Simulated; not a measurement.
# Na2WO4 (Fd-3m): cost and accuracy of phonon frequencies

Which level is worth its cost for the vibrations of Na2WO4 (Fd-3m)?

Calculated with an electronic-structure code; DFT PBEsol, scalar-relativistic, plane waves, PAW; PAW set soft_1, in the first sound run; inputs show where later runs differ.

## (1) The starting structure

The structure is cubic, space group Fd-3m (No. 227). Conventional cell: a = 9.130 Å, b = 9.130 Å, c = 9.130 Å, α = 90.00°, β = 90.00°, γ = 90.00°. Nearest to Na lie 6 O at 2.40 Å. Nearest to W lie 4 O at 1.78 Å. Nearest to O lie 1 W at 1.78 Å and 3 Na at 2.40 Å. Farther neighbours and most contacts between anions are not listed.

## (2) Relaxation

Harmonic phonons are second derivatives at a point where the forces vanish, and they are wanted at zero stress, so atoms and cell are relaxed first.

The input, input.yaml:

```yaml
crystal:
  lattice:
    - [0.0, 4.56487, 4.56487]
    - [4.56487, 0.0, 4.56487]
    - [4.56487, 4.56487, 0.0]
  atoms:
    - { symbol: Na, position: [0.625, 0.625, 0.625] }
    - { symbol: Na, position: [0.125, 0.625, 0.625] }
    - { symbol: Na, position: [0.625, 0.625, 0.125] }
    - { symbol: Na, position: [0.625, 0.125, 0.625] }
    - { symbol: W, position: [0.0, 0.0, 0.0] }
    - { symbol: W, position: [0.25, 0.25, 0.25] }
    - { symbol: O, position: [0.887246, 0.887246, 0.887246] }
    - { symbol: O, position: [0.911738, 0.362754, 0.362754] }
    - { symbol: O, position: [0.887246, 0.887246, 0.338262] }
    - { symbol: O, position: [0.362754, 0.911738, 0.362754] }
    - { symbol: O, position: [0.338262, 0.887246, 0.887246] }
    - { symbol: O, position: [0.362754, 0.362754, 0.362754] }
    - { symbol: O, position: [0.887246, 0.338262, 0.887246] }
    - { symbol: O, position: [0.362754, 0.362754, 0.911738] }
kpoints:
  mp_grid: { grid: [4, 4, 4] }
hamiltonian:
  xc: pbesol
  pseudopotentials: { kind: paw, paw: { folder: soft_1 }, xc_functional: pbe }
scf:
  occupations: { method: gaussian, width: 0.02 }
output:
  forces: true
  stress: true
  eigenvalues: true
relax:
  adjacent_minimum: "off"
  f_tol: 0.005
  max_steps: 80
  cell: { stress_tol: 0.05 }
```

The run is started by

```sh
$ dft run input.yaml --threads 16 --pin off --max-ram 61440MiB --backend cuda --events-out ev --progress --plain --runs-dir out
```

Numbers of over 12 decimals in the logs are rounded to 6 here.

The program printed:

```text
Engine: dft, aarch64-unknown-linux-gnu
Pseudopotentials: kind: paw
Pseudopotential: Na, paw, valence charge 9, recommended cutoff 420 eV (normal), soft_1/Na.paw
Pseudopotential: W, paw, valence charge 14, recommended cutoff 420 eV (normal), soft_1/W.paw
Pseudopotential: O, paw, valence charge 6, recommended cutoff 420 eV (normal), soft_1/O.paw
Functional definition: PBEsol
  exchange = pbesol_x
  correlation = pbesol_c
[...]
Crystal: 14 atoms, lattice volume = 190.246 Å³
Basis set: ecut = 420 eV, 3719 PW (Γ), exchange–correlation on 90×90×90 points (8 copies of the dense FFT grid, shifted against one another)
Bands: 70, of which v1, the nominal top of the filled ones, is band 56 counted from 1 (55 counted from 0)
Symmetry: 48 space group operations
Space group: Fd-3m (ITA 227), of the structure as read, at distance tolerance 5.8e-5 Å
k-points: 8 of 64
Non-local potential: Na, projectors of the file, l = 0: 3, l = 1: 2, l = 2: 1
Non-local potential: W, projectors of the file, l = 0: 3, l = 1: 2, l = 2: 2, l = 3: 1
Non-local potential: O, projectors of the file, l = 0: 2, l = 1: 2, l = 2: 1
PAW form: soft (Blöchl's): semilocal exchange-correlation on the pseudo side does not see the compensation charge
PAW frozen core: Na, regenerated for the run's functional, and the local potential with it (the file was generated under x = pbe(κ = 0.804, μ = 0.219515), c = pbe(β = 0.066725))
PAW frozen core: W, regenerated for the run's functional, and the local potential with it (the file was generated under x = pbe(κ = 0.804, μ = 0.219515), c = pbe(β = 0.066725))
PAW frozen core: O, regenerated for the run's functional, and the local potential with it (the file was generated under x = pbe(κ = 0.804, μ = 0.219515), c = pbe(β = 0.066725))
PAW one-centre angular grid: Na, 110 points (default); XC on 64 Gauss nodes
PAW one-centre angular grid: W, 590 points (default); XC on 64 Gauss nodes
PAW one-centre angular grid: O, 110 points (default); XC on 64 Gauss nodes
Initial density: superposition of atomic densities (chi_scale 0.1, normalization cell, long waves kept (reshape's long-wave potential 0.16 eV rms))
Initial wavefunctions: pseudopotential atomic-orbital guess
[...]
Functional: x = pbesol(κ = 0.804, μ = 0.123457), c = pbesol(β = 0.046)
SCF iter   1: F=—  HF=-30925.286545 eV  |F-HF|=—  |Δ(HF+E_count)|=         —  Δρ=1.04e-1  dr2=3.35e1  ethr=3.10e-3  ⟨swp⟩=6.0  Hψ=1854  notcnv=0  defer=23
preconditioner: auto → Resta (q_TF=auto, 2.498 Å⁻¹)  ε∞=3.8  [insulator: Δε(μ)=4.744 eV  Ē_g=12.969 eV  σ=0.020 eV  W_gap=1.00  n_scr=58 (ndim 8)  ℏωp=21.5 eV  f_vac=0.000  D(μ)=0.00/eV (n_scr^D=0)  ε∞_Penn≈3.8]
SCF iter   2: F=—  HF=-30917.002258 eV  |F-HF|=—  |Δ(HF+E_count)|=    8.28e0  Δρ=5.09e-2  dr2=4.32e0  ethr=3.10e-3  ⟨swp⟩=3.0  Hψ=1196  notcnv=0  defer=54
[...]
SCF iter   9: F=-30915.385083 eV  HF=-30915.385083 eV  |F-HF|=3.14e-9  |Δ(HF+E_count)|=   1.00e-7  Δρ=2.46e-6  dr2=1.50e-8  ethr=8.93e-11  ⟨swp⟩=12.0  Hψ=2510  notcnv=0
SCF 1 converged in 9 iterations: F = -30915.385083 eV  dr2 = 1.50e-8
  greatest PAW one-centre occupation: 1.000 electrons in one spin orbital (limit 2), on the W atom at site 5 (counted from 0), in its partial waves of l = 0
relax step   1: F+E_penalty+E_count = -30915.38508317 eV  Δ(F+E_penalty+E_count) = +0.000e0 eV  max|allowed force component| = 1.387e-1 eV/Å  Δτ_max = 0.0000 Å  P = +0.458 GPa  Ω = 190.246 Å³  (9 SCF iters, dr2 threshold 1.00e-7 eV, accepted)
[...]
Crystal: 14 atoms, lattice volume = 189.786 Å³
[...]
iter 1 solved again at ethr=1.43e-6 eV; its pass at ethr=3.10e-3 eV (dr2=1.60e-3 eV) is discarded
SCF iter   1: F=—  HF=-30915.391282 eV  |F-HF|=—  |Δ(HF+E_count)|=         —  Δρ=6.99e-4  dr2=1.76e-3  ethr=1.43e-6  ⟨swp⟩=2.6  Hψ=2061  notcnv=0
preconditioner: auto → Resta (q_TF=auto, 2.499 Å⁻¹)  ε∞=3.4  [insulator: Δε(μ)=4.957 eV  Ē_g=16.297 eV  σ=0.020 eV  W_gap=1.00  n_scr=58 (ndim 8)  ℏωp=25.3 eV  f_vac=0.048  D(μ)=0.00/eV (n_scr^D=0)  ε∞_Penn≈3.4]
SCF iter   2: F=—  HF=-30915.391119 eV  |F-HF|=—  |Δ(HF+E_count)|=   1.63e-4  Δρ=3.42e-4  dr2=1.74e-4  ethr=1.43e-6  ⟨swp⟩=2.0  Hψ=676  notcnv=0
[...]
SCF 2 converged in 5 iterations: F = -30915.391376 eV  dr2 = 1.58e-7
relax step   2: F+E_penalty+E_count = -30915.39137551 eV  Δ(F+E_penalty+E_count) = -6.292e-3 eV  max|allowed force component| = 7.985e-3 eV/Å  Δτ_max = 0.0057 Å  P = -0.184 GPa  Ω = 189.786 Å³  energy of the carried Pulay correction = +9.146e-4 eV  (5 SCF iters, dr2 threshold 1.20e-6 eV, accepted)
[...]
SCF 3 converged in 6 iterations: F = -30915.393332 eV  dr2 = 1.17e-8
relax step   3: F+E_penalty+E_count = -30915.39333159 eV  Δ(F+E_penalty+E_count) = -1.956e-3 eV  max|allowed force component| = 7.293e-4 eV/Å  Δτ_max = 0.0022 Å  P = -0.020 GPa  Ω = 189.085 Å³  energy of the carried Pulay correction = +2.314e-3 eV  (6 SCF iters, dr2 threshold 8.45e-8 eV, accepted)
[...]
SCF 4 converged in 5 iterations: F = -30915.391223 eV  dr2 = 1.07e-10
relax step   4: F+E_penalty+E_count = -30915.39122350 eV  Δ(F+E_penalty+E_count) = +2.108e-3 eV  max|allowed force component| = 7.253e-4 eV/Å  Δτ_max = 0.0000 Å  P = -0.041 GPa  Ω = 189.085 Å³  stress off target by 4.11e-2 GPa  SCF on the basis re-selected at this cell (its energy is not comparable with the rows above)  (5 SCF iters)
[...]
SCF converged after 5 iterations
[...]
atom  11  O      0.00072531    -0.00072531    -0.00072531
  atom  12  O     -0.00072531    -0.00072531    -0.00072531
  atom  13  O     -0.00072531     0.00072531    -0.00072531
  atom  14  O      0.00072531     0.00072531    -0.00072531
  max |Σ_I F_I| component: 9.87e-18 eV/Å
--- Stress (GPa, compression-positive) ---
       -0.041083      -0.000000      -0.000000
       -0.000000      -0.041083      -0.000000
       -0.000000      -0.000000      -0.041083
  P = ⅓ Tr σ = -0.0411 GPa (-0.411 kbar)
--- Band table (eV; the first three rows and the last of 8) ---
  k-point 0: bands = [... 52 lower, 4.1320, 4.2593, 4.2593, 4.2593, 9.2341, 9.5310, 9.5310, 9.6643, ... 1 higher]
  k-point 1: bands = [... 52 lower, 4.0687, 4.1953, 4.1953, 4.2116, 9.5594, 9.5594, 9.7141, 9.7141, ... 1 higher]
  k-point 2: bands = [... 52 lower, 4.0812, 4.1175, 4.1175, 4.1464, 9.5856, 9.5856, 9.7654, 9.7654, ... 1 higher]
  k-point 7: bands = [... 52 lower, 4.0236, 4.0236, 4.0279, 4.0279, 9.5644, 9.5644, 9.7716, 9.7716, ... 1 higher]
--- Relaxed structure (3 steps of the walk, 3 accepted, 1 SCFs on fresh bases) ---
  F+E_penalty+E_count = -30915.39122350 eV   max|allowed force component| = 7.253e-4 eV/Å   (the final SCF, on the basis selected at the relaxed cell)
  cell:  # Å, volume = 189.0848 Å³
    - [0, 4.555565, 4.555565]
    - [4.555565, 0, 4.555565]
    - [4.555565, 4.555565, 0]
  atoms:
    - { symbol: Na, position: [0.625, 0.625, 0.625] }
    - { symbol: Na, position: [0.125000, 0.625, 0.625] }
    - { symbol: Na, position: [0.625, 0.625, 0.125000] }
    - { symbol: Na, position: [0.625, 0.125000, 0.625] }
    - { symbol: W, position: [0, 0, 0] }
    - { symbol: W, position: [0.25, 0.25, 0.25] }
    - { symbol: O, position: [0.886747, 0.886747, 0.886747] }
    - { symbol: O, position: [0.910241, 0.363253, 0.363253] }
    - { symbol: O, position: [0.886747, 0.886747, 0.339759] }
    - { symbol: O, position: [0.363253, 0.910241, 0.363253] }
    - { symbol: O, position: [0.339759, 0.886747, 0.886747] }
    - { symbol: O, position: [0.363253, 0.363253, 0.363253] }
    - { symbol: O, position: [0.886747, 0.339759, 0.886747] }
    - { symbol: O, position: [0.363253, 0.363253, 0.910241] }
```

Run time: 2.3 s. Hardware: 1 × NVIDIA GB200 with 16 threads of Arm Neoverse V2, shared host; peak memory 1.1 GiB; 6.4 s of CPU time.

Relaxation path:

```
step  energy less that of the first step (eV)  largest force component (eV/Å)  pressure (GPa)  volume (Å³)
   1                                   0.0000                          0.1387            0.46       190.25
   2                                  -0.0063                          0.0080           -0.18       189.79
   3                                  -0.0082                          0.0007           -0.02       189.08
   4                                  -0.0061                          0.0007           -0.04       189.08
```

The log counts 1 steps on a newly chosen plane-wave basis, not all of them marked here; energy and pressure can jump at such steps.

The run keeps the 48 symmetry operations that it works with, so distortions that break them were not tested.

| conventional cell, symmetrised | before | after | change |
| --- | --- | --- | --- |
| a (Å) | 9.130 | 9.111 | -0.2 % |
| b (Å) | 9.130 | 9.111 | -0.2 % |
| c (Å) | 9.130 | 9.111 | -0.2 % |
| volume (Å³/atom) | 13.59 | 13.51 | -0.6 % |

This step gave:

| Quantity | Value |
| --- | --- |
| pressure | -0.04108 GPa |
| gap on the k-mesh | 4.975 eV |
| volume per atom | 13.51 Å³ |
| direct gap on mesh | 4.975 eV |

In this step the volume went from 13.59 to 13.51 Å³/atom.

## (3) Tight relaxation

Phonons need a cell at rest on their own settings, so the relaxation is repeated with tight tolerances on forces and stress, using the mesh and the filling of the phonon run that follows.

The input, input.yaml:

```yaml
crystal:
  lattice:
    - [0.0, 4.5555647008, 4.5555647008]
    - [4.5555647008, 0.0, 4.5555647008]
    - [4.5555647008, 4.5555647008, 0.0]
  atoms:
    - { symbol: Na, position: [0.625, 0.625, 0.625] }
    - { symbol: Na, position: [0.125, 0.625, 0.625] }
    - { symbol: Na, position: [0.625, 0.625, 0.125] }
    - { symbol: Na, position: [0.625, 0.125, 0.625] }
    - { symbol: W, position: [0.0, 0.0, 0.0] }
    - { symbol: W, position: [0.25, 0.25, 0.25] }
    - { symbol: O, position: [0.8867470427, 0.8867470427, 0.8867470427] }
    - { symbol: O, position: [0.9102411281, 0.3632529573, 0.3632529573] }
    - { symbol: O, position: [0.8867470427, 0.8867470427, 0.3397588719] }
    - { symbol: O, position: [0.3632529573, 0.9102411281, 0.3632529573] }
    - { symbol: O, position: [0.3397588719, 0.8867470427, 0.8867470427] }
    - { symbol: O, position: [0.3632529573, 0.3632529573, 0.3632529573] }
    - { symbol: O, position: [0.8867470427, 0.3397588719, 0.8867470427] }
    - { symbol: O, position: [0.3632529573, 0.3632529573, 0.9102411281] }
kpoints:
  mp_grid: { grid: [4, 4, 4] }
hamiltonian:
  xc: pbesol
  pseudopotentials: { kind: paw, paw: { folder: soft_1 }, xc_functional: pbe }
scf:
  occupations: { method: fixed }
output:
  forces: true
  stress: true
  eigenvalues: true
relax:
  adjacent_minimum: "off"
  f_tol: 0.001
  max_steps: 60
  cell: { stress_tol: 0.01 }
```

The program printed:

```text
[...]
Crystal: 14 atoms, lattice volume = 189.085 Å³
Basis set: ecut = 420 eV, 3695 PW (Γ), exchange–correlation on 90×90×90 points (8 copies of the dense FFT grid, shifted against one another)
Bands: 70, of which v1, the nominal top of the filled ones, is band 56 counted from 1 (55 counted from 0)
Symmetry: 48 space group operations
[...]
k-points: 8 of 64
[...]
- { symbol: W, position: [0, 0, 0] }
    - { symbol: W, position: [0.25, 0.25, 0.25] }
    - { symbol: O, position: [0.886728, 0.886728, 0.886728] }
    - { symbol: O, position: [0.910185, 0.363272, 0.363272] }
    - { symbol: O, position: [0.886728, 0.886728, 0.339815] }
    - { symbol: O, position: [0.363272, 0.910185, 0.363272] }
    - { symbol: O, position: [0.339815, 0.886728, 0.886728] }
    - { symbol: O, position: [0.363272, 0.363272, 0.363272] }
    - { symbol: O, position: [0.886728, 0.339815, 0.886728] }
    - { symbol: O, position: [0.363272, 0.363272, 0.910185] }
[key lines of the parts left out:]
SCF converged after 6 iterations
P = ⅓ Tr σ = -0.0021 GPa (-0.021 kbar)
```

Run time: 2.1 s. Hardware: 1 × NVIDIA GB200 with 16 threads; peak memory 1.1 GiB.

Little changed from the start: no atom moved by 0.005 Å and no cell edge by 0.1 %.

This step gave:

| Item | Value |
| --- | --- |
| pressure | -0.002122 GPa |
| gap on the k-mesh | 4.977 eV |
| volume per atom | 13.50 Å³ |
| direct gap on mesh | 4.977 eV |

The largest force component left is 0.033 meV/Å and the pressure is -0.002 GPa, within the tolerances set. The cell now holds 13.50 Å³/atom.

[end of part 1 of 3]

[Logs are printed without paths, hosts, clocks, repeated set-up lines and the standing remarks that a program may print on its own settings, such as how far it seeks lower states.]

[Hosts, paths, dates, database ids (printed as entryN), source tags and the programs' standing remarks are cut or masked in the printed files.]
